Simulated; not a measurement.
# Si_C (site 1) in SiC (P6_3mc), charge +1

Aim: the structure, spin and electronic states of Si_C (site 1) in SiC (P6_3mc) with charge +1. The model is a cell of 108 host atoms with 1 C taken out and 1 Si put in.

Calculated with an electronic-structure code; plane-wave PAW DFT, r2SCAN; relaxation and single points of a defect supercell at fixed charge in a uniform background.

## Step 1: The structure

The cell holds 108 atoms: 55 Si and 53 C. Cell: a = 9.236 Å, b = 9.236 Å, c = 15.108 Å, α = 90.0°, β = 90.0°, γ = 120.0°. It derives from SiC (space group P6_3mc). Nearest the centre at fractional (0.556, 0.444, 0.542): Si59 at 0.00 Å, Si89 at 1.89 Å, Si53 at 1.89 Å, Si101 at 1.89 Å, Si51 at 1.89 Å, C23 at 3.08 Å, C47 at 3.08 Å, C11 at 3.08 Å. The cell carries charge +1.

The host's dielectric constants go in as inputs: (7.09, 7.09, 7.35) for the electrons alone, (10.43, 10.43, 10.95) with the ions, computed on the host (DFPT, PBEsol, on the r2SCAN cell), and a cell off the functional's own equilibrium shifts the ionic part.

The cell's shortest repeat is 9.2 Å.

The total moment is held at 1 μB.

## Step 2: Relaxing the atoms, r2SCAN

Random displacements of about 0.05 Å break the site symmetry at the start, so that the relaxation can reach a distorted minimum if there is one. Forces are taken at one point at (¼, ¼, ¼). The cell holds 1 electron fewer than the neutral one, with a uniform background that keeps it neutral on the whole. The electron count is odd, so at least one spin is unpaired; this run locks the moment at 1 μB.

Contents of qp1_M1.relax/input.yaml:

```yaml
crystal:
  lattice:
    - [9.23599493, 0.0, 0.0]
    - [-4.61799746, 7.99860624, 0.0]
    - [0.0, 0.0, 15.1078644]
  atoms:
    - { symbol: Si, position: [0.11111111, 0.22222222, 0.8329854] }
    - { symbol: Si, position: [0.22222222, 0.11111111, 0.3329854] }
    - { symbol: Si, position: [0.22222222, 0.11111111, 0.66650102] }
[... 1 atom line left out ...]
    - { symbol: Si, position: [0.0, 0.0, 0.49972248] }
[... 3 atom lines left out ...]
    - { symbol: C, position: [0.11111111, 0.22222222, 0.70799668] }
[... 1 atom line left out ...]
    - { symbol: C, position: [0.22222222, 0.11111111, 0.54152848] }
[... 2 atom lines left out ...]
    - { symbol: Si, position: [0.22222222, 0.44444444, 0.3329854] }
    - { symbol: Si, position: [0.22222222, 0.44444444, 0.66650102] }
[... 1 atom line left out ...]
    - { symbol: Si, position: [0.0, 0.33333333, 0.49972248] }
[... 5 atom lines left out ...]
    - { symbol: C, position: [0.22222222, 0.44444444, 0.54152848] }
[... 5 atom lines left out ...]
    - { symbol: Si, position: [0.0, 0.66666667, 0.49972248] }
[... 2 atom lines left out ...]
    - { symbol: C, position: [0.0, 0.66666667, 0.37436694] }
[... 4 atom lines left out ...]
    - { symbol: Si, position: [0.44444444, 0.22222222, 0.8329854] }
    - { symbol: Si, position: [0.55555556, 0.11111111, 0.3329854] }
    - { symbol: Si, position: [0.55555556, 0.11111111, 0.66650102] }
[... 1 atom line left out ...]
    - { symbol: Si, position: [0.33333333, 0.0, 0.49972248] }
[... 2 atom lines left out ...]
    - { symbol: C, position: [0.33333333, 0.0, 0.37436694] }
    - { symbol: C, position: [0.44444444, 0.22222222, 0.70799668] }
[... 1 atom line left out ...]
    - { symbol: C, position: [0.55555556, 0.11111111, 0.54152848] }
[... 1 atom line left out ...]
    - { symbol: Si, position: [0.44444444, 0.55555556, 0.8329854] }
    - { symbol: Si, position: [0.55555556, 0.44444444, 0.3329854] }
    - { symbol: Si, position: [0.55555556, 0.44444444, 0.66650102] }
[... 1 atom line left out ...]
    - { symbol: Si, position: [0.33333333, 0.33333333, 0.49972248] }
[... 2 atom lines left out ...]
    - { symbol: C, position: [0.33333333, 0.33333333, 0.37436694] }
    - { symbol: C, position: [0.44444444, 0.55555556, 0.70799668] }
[... 1 atom line left out ...]
    - { symbol: Si, position: [0.55555556, 0.44444444, 0.54152848] }
[... 2 atom lines left out ...]
    - { symbol: Si, position: [0.55555556, 0.77777778, 0.3329854] }
    - { symbol: Si, position: [0.55555556, 0.77777778, 0.66650102] }
[... 1 atom line left out ...]
    - { symbol: Si, position: [0.33333333, 0.66666667, 0.49972248] }
[... 2 atom lines left out ...]
    - { symbol: C, position: [0.33333333, 0.66666667, 0.37436694] }
[... 2 atom lines left out ...]
    - { symbol: C, position: [0.55555556, 0.77777778, 0.54152848] }
[... 5 atom lines left out ...]
    - { symbol: Si, position: [0.66666667, 0.0, 0.49972248] }
[... 3 atom lines left out ...]
    - { symbol: C, position: [0.77777778, 0.22222222, 0.70799668] }
[... 3 atom lines left out ...]
    - { symbol: Si, position: [0.77777778, 0.55555556, 0.8329854] }
    - { symbol: Si, position: [0.88888889, 0.44444444, 0.3329854] }
    - { symbol: Si, position: [0.88888889, 0.44444444, 0.66650102] }
[... 1 atom line left out ...]
    - { symbol: Si, position: [0.66666667, 0.33333333, 0.49972248] }
[... 2 atom lines left out ...]
    - { symbol: C, position: [0.66666667, 0.33333333, 0.37436694] }
    - { symbol: C, position: [0.77777778, 0.55555556, 0.70799668] }
[... 1 atom line left out ...]
    - { symbol: C, position: [0.88888889, 0.44444444, 0.54152848] }
[... 2 atom lines left out ...]
    - { symbol: Si, position: [0.88888889, 0.77777778, 0.3329854] }
    - { symbol: Si, position: [0.88888889, 0.77777778, 0.66650102] }
[... 1 atom line left out ...]
    - { symbol: Si, position: [0.66666667, 0.66666667, 0.49972248] }
[... 2 atom lines left out ...]
    - { symbol: C, position: [0.66666667, 0.66666667, 0.37436694] }
    - { symbol: C, position: [0.77777778, 0.88888889, 0.70799668] }
[... 1 atom line left out ...]
    - { symbol: C, position: [0.88888889, 0.77777778, 0.54152848] }
    - { symbol: C, position: [0.77777778, 0.88888889, 0.04152848] }
  host:
    repeats: [3, 3, 1]
    atoms:
      - { symbol: Si, position: [0.33333333, 0.66666667, 0.8329854] }
      - { symbol: Si, position: [0.66666667, 0.33333333, 0.3329854] }
      # ... 10 more atoms of the perfect host
total_charge: 1
basis:
  ecutwfc: 500
  xc_grid: 2
hamiltonian:
  xc: r2scan
  pseudopotentials: { kind: paw, paw: { folder: soft_1 } }
kpoints:
  mp_grid: { grid: [1, 1, 1], shift: [0.25, 0.25, 0.25] }
magnetization:
  spin_polarized: true
  initial_magnetization: 1
  spin_locking: { lock_magnetization: hard }
scf:
  occupations: { method: fixed }
  max_iter: 100
output:
  forces: true
  charged_corrections:
    epsilon: [7.09, 7.09, 7.35]
    static_epsilon: [10.43, 10.43, 10.95]
    defect_position: [0.555556, 0.444444, 0.541528]
relax:
  f_tol: 0.02
  max_steps: 80
  random_displacement: { amplitude: 0.05, seed: 5896 }
checkpoint:
  write: "../qp1_M1.relax.run"
  compress: false
  write_wavefunctions: true
  write_every: 100000
```

Command:

```sh
$ dft run input.yaml --threads 8 --pin off --max-ram 15073MiB --backend cpu --events-out ev --progress --plain --runs-dir out
```

Numbers of over 12 decimals in the logs are rounded to 6 here.

What it wrote:

```text
[... repeated set-up lines and file paths are left out, and long positions are rounded to six places ...]
Warning: This run holds its total moment fixed (magnetization.spin_locking.lock_magnetization: hard) and mixes its density by anderson or broyden (scf.mixing.algorithm, typed or taken by auto). [...]
Engine: dft, aarch64-unknown-linux-gnu
Pseudopotentials: kind: paw
Pseudopotential: Si, paw, valence charge 4, recommended cutoff 500 eV (meta_gga), soft_1/Si.paw
Pseudopotential: C, paw, valence charge 4, recommended cutoff 500 eV (meta_gga), soft_1/C.paw
Functional definition: r2SCAN
  parameter k0 = 0.174
  parameter k1 = 0.065
  parameter a1 = 4.9479
  exchange = r2scan_x(k0 = k0, k1 = k1, a1 = a1)
  correlation = r2scan_c
Crystal: 108 atoms, lattice volume = 1116.095 Å³
Basis set: ecut = 500 eV, 28399 PW (Γ), exchange–correlation on 144×144×240 points (8 copies of the dense FFT grid, shifted against one another)
Bands: 324, of which v1, the nominal top of the filled ones, is band 216 counted from 1 (215 counted from 0)
Symmetry: 1 space group operations
k-points: 1
Non-local potential: Si, projectors of the file, l = 0: 2, l = 1: 2, l = 2: 1
Non-local potential: C, projectors of the file, l = 0: 2, l = 1: 2, l = 2: 1
PAW form: soft (Blöchl's): semilocal exchange-correlation on the pseudo side does not see the compensation charge
PAW frozen core: Si, regenerated for the run's functional (the file was generated under x = pbe(κ = 0.804, μ = 0.219515), c = pbe(β = 0.066725))
PAW frozen core: C, regenerated for the run's functional (the file was generated under x = pbe(κ = 0.804, μ = 0.219515), c = pbe(β = 0.066725))
PAW one-centre angular grid: Si, 302 points (default); XC on 160 Gauss nodes
PAW one-centre angular grid: C, 302 points (default); XC on 219 of its mesh's 2255 points in the sphere
Initial density: superposition of atomic densities (chi_scale 0.1, normalization cell)
Starting moments: Σ|m| = 1 μB on 108 of 108 sites
Initial wavefunctions: pseudopotential atomic-orbital guess
Functional: x = r2scan, c = r2scan; τ floored in thin density (d = 2e-4 eV/Å³)
SCF iter   1: F=—  HF=-48592.142058 eV  |F-HF|=—  |Δ(HF+E_count)|=         —  Δρ=7.21e-2 (↑7.21e-2 ↓7.14e-2)  dr2=2.83e2  dr2_τ=7.31e0  dr2_m=1.32e-2  M=1.000 μB ∫|m|=1.004 μB  β_m=1.20  ethr=3.10e-3  ⟨swp⟩=5.0  Hψ=2226  notcnv=0  defer=206
preconditioner: auto → Resta (q_TF=auto, 2.328 Å⁻¹)  ε∞=3.9  [insulator: Δε(μ)=0.129 eV  Ē_g=13.657 eV  n_scr=244 (ndim 8)  ℏωp=23.1 eV  f_vac=0.000  ε∞_Penn≈3.9]
spin=Collinear: Resta preconditioning applied to the charge; magnetization (m = ρ↑ − ρ↓) channel mixes plain (no charge-response kernel on spin).
SCF iter   2: F=—  HF=-48536.291858 eV  |F-HF|=—  |Δ(HF+E_count)|=    5.59e1  Δρ=4.18e-2 (↑4.18e-2 ↓4.16e-2)  dr2=9.26e1  dr2_τ=3.91e-1  dr2_m=2.87e-3  M=1.000 μB ∫|m|=1.169 μB  β_m=1.20  ethr=3.10e-3  ⟨swp⟩=3.0  Hψ=1109  notcnv=0  defer=212  κ⁻¹=1.0e0(r=1)
SCF iter   3: F=—  HF=-48519.218579 eV  |F-HF|=—  |Δ(HF+E_count)|=    1.71e1  Δρ=1.59e-2 (↑1.59e-2 ↓1.59e-2)  dr2=8.09e0  dr2_τ=3.50e-2  dr2_m=1.83e-3  M=1.000 μB ∫|m|=1.271 μB  β_m=1.20  ethr=3.10e-3  ⟨swp⟩=3.0  Hψ=890  notcnv=0  defer=211  κ⁻¹=6.2e-2(r=2)
SCF iter   4: F=—  HF=-48519.909092 eV  |F-HF|=—  |Δ(HF+E_count)|=   6.91e-1  Δρ=1.04e-2 (↑1.04e-2 ↓1.03e-2)  dr2=2.79e0  dr2_τ=1.46e-2  dr2_m=1.34e-4  M=1.000 μB ∫|m|=1.222 μB  β_m=1.20  ethr=1.88e-3  ⟨swp⟩=3.0  Hψ=994  notcnv=0  defer=213  κ⁻¹=4.0e-3(r=3)
SCF iter   5: F=—  HF=-48520.339228 eV  |F-HF|=—  |Δ(HF+E_count)|=   4.30e-1  Δρ=1.46e-3 (↑1.35e-3 ↓1.46e-3)  dr2=9.90e-2  dr2_τ=8.00e-4  dr2_m=4.00e-4  M=1.000 μB ∫|m|=1.169 μB  β_m=1.20  ethr=6.46e-4  ⟨swp⟩=3.0  Hψ=775  notcnv=0  defer=213  κ⁻¹=1.6e-4(r=4)
SCF iter   6: F=—  HF=-48520.345606 eV  |F-HF|=—  |Δ(HF+E_count)|=   6.38e-3  Δρ=7.24e-4 (↑7.24e-4 ↓6.86e-4)  dr2=1.95e-2  dr2_τ=1.22e-4  dr2_m=3.39e-4  M=1.000 μB ∫|m|=1.195 μB  β_m=1.20  ethr=2.30e-5  ⟨swp⟩=4.5  Hψ=830  notcnv=0  defer=213  κ⁻¹=6.7e-5(r=5)
SCF iter   7: F=—  HF=-48520.348417 eV  |F-HF|=—  |Δ(HF+E_count)|=   2.81e-3  Δρ=4.61e-4 (↑4.61e-4 ↓4.60e-4)  dr2=6.37e-3  dr2_τ=3.90e-5  dr2_m=2.70e-5  M=1.000 μB ∫|m|=1.195 μB  β_m=1.20  ethr=4.53e-6  ⟨swp⟩=3.0  Hψ=825  notcnv=0  defer=213  κ⁻¹=2.0e-5(r=6)
SCF iter   8: F=—  HF=-48520.349148 eV  |F-HF|=—  |Δ(HF+E_count)|=   7.31e-4  Δρ=2.27e-4 (↑2.25e-4 ↓2.27e-4)  dr2=1.30e-3  dr2_τ=1.19e-5  dr2_m=1.45e-5  M=1.000 μB ∫|m|=1.192 μB  β_m=1.20  ethr=1.48e-6  ⟨swp⟩=2.0  Hψ=977  notcnv=0  defer=213  κ⁻¹=4.0e-6(r=7)
SCF iter   9: F=—  HF=-48520.349703 eV  |F-HF|=—  |Δ(HF+E_count)|=   5.55e-4  Δρ=8.94e-5 (↑8.85e-5 ↓8.94e-5)  dr2=2.98e-4  dr2_τ=1.63e-6  dr2_m=1.65e-6  M=1.000 μB ∫|m|=1.193 μB  β_m=1.20  ethr=3.02e-7  ⟨swp⟩=2.0  Hψ=767  notcnv=0  defer=213  κ⁻¹=1.3e-6(r=8)
SCF iter  10: F=—  HF=-48520.349792 eV  |F-HF|=—  |Δ(HF+E_count)|=   8.96e-5  Δρ=3.05e-5 (↑2.96e-5 ↓3.05e-5)  dr2=3.74e-5  dr2_τ=2.00e-7  dr2_m=8.18e-7  M=1.000 μB ∫|m|=1.192 μB  β_m=1.20  ethr=6.92e-8  ⟨swp⟩=3.0  Hψ=884  notcnv=0  defer=213  κ⁻¹=3.7e-7(r=8)
SCF iter  11: F=—  HF=-48520.349799 eV  |F-HF|=—  |Δ(HF+E_count)|=   6.59e-6  Δρ=1.28e-5 (↑1.27e-5 ↓1.28e-5)  dr2=6.84e-6  dr2_τ=3.13e-8  dr2_m=5.99e-8  M=1.000 μB ∫|m|=1.192 μB  β_m=1.20  ethr=2.32e-9  ⟨swp⟩=4.0  Hψ=1843  notcnv=0  κ⁻¹=1.6e-6(r=8)
SCF iter  12: F=-48520.349799 eV  HF=-48520.349799 eV  |F-HF|=1.12e-7  |Δ(HF+E_count)|=   1.01e-8  Δρ=6.38e-6 (↑6.38e-6 ↓6.35e-6)  dr2=1.43e-6  dr2_τ=9.25e-9  dr2_m=2.89e-8  M=1.000 μB ∫|m|=1.192 μB  ethr=1.59e-9  ⟨swp⟩=3.0  Hψ=1430  notcnv=0
SCF 1 converged in 12 iterations: F = -48520.349799 eV  dr2 = 1.43e-6
  greatest PAW one-centre occupation: 0.783 electrons in one spin orbital (limit 2), on the Si atom at site 58 (counted from 0), in its partial waves of l = 0
relax step   1: F+E_penalty+E_count = -48520.34979896 eV  Δ(F+E_penalty+E_count) = +0.000e0 eV  max|allowed force component| = 1.154e1 eV/Å  Δτ_max = 0.0000 Å  (12 SCF iters, dr2 threshold 1.00e-5 eV, accepted)
[... the SCF cycles and remarks between the steps are left out from here to the last step ...]
relax step   2: F+E_penalty+E_count = -48526.99481516 eV  Δ(F+E_penalty+E_count) = -6.645e0 eV  max|allowed force component| = 3.368e0 eV/Å  Δτ_max = 0.1943 Å  (10 SCF iters, dr2 threshold 1.00e-4 eV, accepted)
relax step   3: F+E_penalty+E_count = -48528.85530872 eV  Δ(F+E_penalty+E_count) = -1.860e0 eV  max|allowed force component| = 7.314e-1 eV/Å  Δτ_max = 0.2000 Å  (10 SCF iters, dr2 threshold 1.00e-4 eV, accepted)
[...]
SCF iter   3: F=—  HF=-48528.950130 eV  |F-HF|=—  |Δ(HF+E_count)|=   3.98e-5  Δρ=5.00e-5 (↑5.00e-5 ↓4.63e-5)  dr2=9.39e-5  dr2_τ=1.78e-7  dr2_m=1.50e-7  M=1.000 μB ∫|m|=1.132 μB  β_m=1.20  ethr=9.17e-8  ⟨swp⟩=2.5  Hψ=837  notcnv=0  defer=212  κ⁻¹=3.6e-1(r=2)
SCF iter   4: F=—  HF=-48528.949660 eV  |F-HF|=—  |Δ(HF+E_count)|=   4.71e-4  Δρ=2.23e-5 (↑2.23e-5 ↓1.64e-5)  dr2=1.24e-5  dr2_τ=4.83e-8  dr2_m=8.52e-7  M=1.000 μB ∫|m|=1.132 μB  β_m=1.20  ethr=2.18e-8  ⟨swp⟩=2.0  Hψ=786  notcnv=0  defer=206  κ⁻¹=2.3e-2(r=3)
SCF iter   5: F=—  HF=-48528.949665 eV  |F-HF|=—  |Δ(HF+E_count)|=   4.87e-6  Δρ=8.58e-6 (↑8.58e-6 ↓8.31e-6)  dr2=3.02e-6  dr2_τ=1.07e-8  dr2_m=1.02e-8  M=1.000 μB ∫|m|=1.131 μB  β_m=1.20  ethr=2.87e-9  ⟨swp⟩=3.0  Hψ=1198  notcnv=0  defer=206  κ⁻¹=2.7e-3(r=4)
SCF iter   6: F=—  HF=-48528.949665 eV  |F-HF|=—  |Δ(HF+E_count)|=   2.90e-7  Δρ=3.46e-6 (↑3.39e-6 ↓3.46e-6)  dr2=3.44e-7  dr2_τ=1.76e-9  dr2_m=4.57e-9  M=1.000 μB ∫|m|=1.131 μB  β_m=1.20  ethr=7.00e-10  ⟨swp⟩=2.0  Hψ=767  notcnv=0  defer=206  κ⁻¹=4.0e-4(r=5)
SCF iter   7: F=—  HF=-48528.949665 eV  |F-HF|=—  |Δ(HF+E_count)|=   1.23e-7  Δρ=1.72e-6 (↑1.71e-6 ↓1.72e-6)  dr2=8.17e-8  dr2_τ=4.12e-10  dr2_m=1.07e-9  M=1.000 μB ∫|m|=1.131 μB  β_m=1.20  ethr=2.32e-11  ⟨swp⟩=4.0  Hψ=1843  notcnv=0  κ⁻¹=1.7e-4(r=6)
SCF iter   8: F=-48528.949665 eV  HF=-48528.949665 eV  |F-HF|=2.97e-9  |Δ(HF+E_count)|=   4.08e-8  Δρ=6.04e-7 (↑5.74e-7 ↓6.04e-7)  dr2=1.19e-8  dr2_τ=6.28e-11  dr2_m=3.78e-10  M=1.000 μB ∫|m|=1.131 μB  ethr=1.90e-11  ⟨swp⟩=4.0  Hψ=1780  notcnv=0
SCF 9 converged in 8 iterations: F = -48528.949665 eV  dr2 = 1.19e-8
relax step   9: F+E_penalty+E_count = -48528.94966507 eV  Δ(F+E_penalty+E_count) = -3.661e-4 eV  max|allowed force component| = 9.023e-3 eV/Å  Δτ_max = 0.0053 Å  (8 SCF iters, accepted)
NSCF: frozen V_eff on 1 k-points
the band table was solved once a step of the walk had ended and its energy, with any forces and stress, was formed, with the checks that follow a solve (3472 applications of the Hamiltonian). They found nothing against the state; [...]
iter 1 solved again at ethr=2.75e-12 eV; its pass at ethr=3.10e-3 eV (dr2=1.19e-8 eV) is discarded
SCF iter   1: F=—  HF=-48528.949665 eV  |F-HF|=—  |Δ(HF+E_count)|=         —  Δρ=6.04e-7 (↑5.75e-7 ↓6.04e-7)  dr2=1.19e-8  dr2_τ=6.28e-11  dr2_m=3.78e-10  M=1.000 μB ∫|m|=1.131 μB  β_m=1.20  ethr=2.75e-12  ⟨swp⟩=1.0  Hψ=1800  notcnv=0
SCF iter   2: F=-48528.949665 eV  HF=-48528.949665 eV  |F-HF|=2.15e-9  |Δ(HF+E_count)|=   3.51e-9  Δρ=4.29e-7 (↑4.07e-7 ↓4.29e-7)  dr2=6.32e-9  dr2_τ=2.67e-11  dr2_m=4.71e-11  M=1.000 μB ∫|m|=1.131 μB  ethr=2.75e-12  ⟨swp⟩=3.0  Hψ=1412  notcnv=0
SCF 10 converged in 2 iterations: F = -48528.949665 eV  dr2 = 6.32e-9
NSCF: frozen V_eff on 1 k-points
the band table was solved once a step of the walk had ended and its energy, with any forces and stress, was formed, with the checks that follow a solve (2096 applications of the Hamiltonian). They found nothing against the state; [...]
SCF converged after 2 iterations
Stability not checked: this state was not tested for a lower state beside it, because the mixer in use, unlike msr1, does not test its closes by its own steps (another_mixer; see scf.mixing.algorithm and scf.lower_state_search)
Magnetization: 1.0000 μB (216.0000 up, 215.0000 down)
Absolute magnetization: 1.1348 μB (∫|ρ↑−ρ↓|, with the PAW one-centre terms)
Spin contamination: 0.0037 ħ² per cell (⟨S²⟩ above its minimum at these occupations)
Per-site moments (μB) at R_I (Å): [(-2.486370249823405e-5, 0.775156), (-2.361730246939018e-5, 0.769268), (-2.3703934750559972e-5, 0.773962), [... 105 left out ...]
Free energy (F): -48528.949665 eV
Harris-Foulkes:  -48528.949665 eV  (|F-HF|=2.15e-9)
Internal energy: -48528.949665 eV  (E = F + TS)
E sigma→0 (E₀):  -48528.949665 eV
Fermi energy:    9.456659 (↑ 9.419476, ↓ 9.456659) eV
--- Per-component energies (eV) ---
  E_band       = 1394.050349
  E_kinetic    = 7168.630947
  E_local      = -5100.882626  (includes V_loc(G=0)·N_el)
  E_nonlocal   = 2385.597675
  E_hartree    = 1746.090156
  E_xc         = -5482.418772
  E_vxc        = -6346.275926  (∫ρ·V_xc dr)
  E_paw        = -33892.394453  (= ΣΔE_a)
  E_vpaw       = -499.511110  (= ΣTr[D̂ρ^β])
  E_aug_tail   = 0.000814  (compensation charges beyond the density's cutoff)
  E_vtau       = 294.310113  (kinetic-family band-sum trace: ∫τ·v_τ [+ j·A + Jᵃ·Aᵃ] dr)
  E_ewald      = -15348.056570
  E_core_change = -5.516836  (= ΣΔE_core)
  E_smearing   = -0.000000  (= −TS)
  E_closure    = 0.000000  (closes the sum)
  E_deformation_potential = 18.196918  (in the stress; not in F)
  Σ components = -48528.949665   (vs F -48528.949665, Δ=0.00e0)
--- Forces (eV/Å), atoms counted from 1 ---
  atom   1  Si     0.00075730    -0.00105672    -0.00273140
  atom   2  Si     0.00002476     0.00108552     0.00273769
  [... 8 atoms left out ...]
  atom  11  C     -0.00095368     0.00030611     0.00036975
  [... 11 atoms left out ...]
  atom  23  C     -0.00485723    -0.00136910    -0.00064387
  [... 23 atoms left out ...]
  atom  47  C      0.00230278    -0.00138675    -0.00284452
  [... 3 atoms left out ...]
  atom  51  Si     0.00903452    -0.00708376    -0.00684456
  [... 1 atom left out ...]
  atom  53  Si     0.00259317    -0.00533160    -0.00702145
  [... 5 atoms left out ...]
  atom  59  Si     0.00263192    -0.00388169     0.00534166
  [... 11 atoms left out ...]
  atom  71  C     -0.00088180     0.00419681    -0.00077339
  [... 17 atoms left out ...]
  atom  89  Si     0.00032189     0.00005251     0.00446894
  [... 11 atoms left out ...]
  atom 101  Si     0.00444294     0.00412390    -0.00845856
  [... 5 atoms left out ...]
  atom 107  C      0.00000371     0.00112710     0.00022884
  [... 1 atom left out ...]
  max |Σ_I F_I| component: 4.17e-2 eV/Å
--- Charged-cell corrections in eV (Makov–Payne, q = +1.000 e, ε = [10.430, 10.430, 10.950]) ---
  F (periodic)     = -48528.949665  (uncorrected; the corrections below are reported, never added to it)
  E_corr1          = +0.166523  (monopole, q²α_M/2ε̄L, of the cell on which ε is isotropic)
  F Makov-Payne    = -48528.783142  (F + E_corr1; no measured alignment; for a localised charge, not one spread in a band: unchecked)
  no potential alignment in this run, which stands beside a crystal: run the host's input off dft write-host-input, and read the two finished runs by dft place-levels (neither reads a slab, a wire or a sheet, whose cell leaves a vacuum)
--- Band table (eV) ---
  k-point 0 ↑: bands = ["-6.4171", "-6.1162", "-5.9645", "-5.8798", [... 316 left out ...] "18.1700", "18.2213", "18.2449", "18.2667"]
  k-point 0 ↓: bands = ["-6.4008", "-6.1077", "-5.9426", "-5.8665", [... 316 left out ...] "18.1847", "18.2308", "18.2569", "18.2758"]
--- Relaxed structure (9 steps of the walk, 8 accepted, 0 SCFs on fresh bases) ---
  F+E_penalty+E_count = -48528.94966507 eV   max|allowed force component| = 9.023e-3 eV/Å
  atoms:
    - { symbol: Si, position: [0.111914, 0.222492, 0.833461] }
    - { symbol: Si, position: [0.220112, 0.110343, 0.329739] }
    [... 8 atoms left out ...]
    - { symbol: C, position: [0.217471, 0.106472, 0.541780] }
    [... 11 atoms left out ...]
    - { symbol: C, position: [0.219059, 0.446408, 0.541840] }
    [... 23 atoms left out ...]
    - { symbol: C, position: [0.553569, 0.108811, 0.542100] }
    [... 3 atoms left out ...]
    - { symbol: Si, position: [0.556934, 0.444294, 0.686656] }
    [... 1 atom left out ...]
    - { symbol: Si, position: [0.303015, 0.316721, 0.492047] }
    [... 5 atoms left out ...]
    - { symbol: Si, position: [0.553857, 0.447423, 0.544371] }
    [... 11 atoms left out ...]
    - { symbol: C, position: [0.554809, 0.782131, 0.541849] }
    [... 17 atoms left out ...]
    - { symbol: Si, position: [0.682757, 0.318271, 0.491601] }
    [... 11 atoms left out ...]
    - { symbol: Si, position: [0.684513, 0.698195, 0.492048] }
    [... 5 atoms left out ...]
    - { symbol: C, position: [0.894826, 0.783853, 0.541783] }
    [... 1 atom left out ...]
```

The job ended after 6.1 min (8 threads of Arm Neoverse V1, shared host; peak memory 5.3 GiB; 48 min of CPU time).

[end of part 1 of 2]

[Logs are printed without paths, hosts, clocks, repeated set-up lines and the standing remarks that a program may print on its own settings, such as how far it seeks lower states.]

[Hosts, paths, dates, database ids (printed as entryN), source tags and the programs' standing remarks are cut or masked in the printed files.]

[A defect's name tells the site on which it was built; relaxed atoms can leave that site.]

[For some hosts the program warned that the k-mesh of the response run may be too coarse for force constants and the static dielectric constant; such warnings are not shown here.]
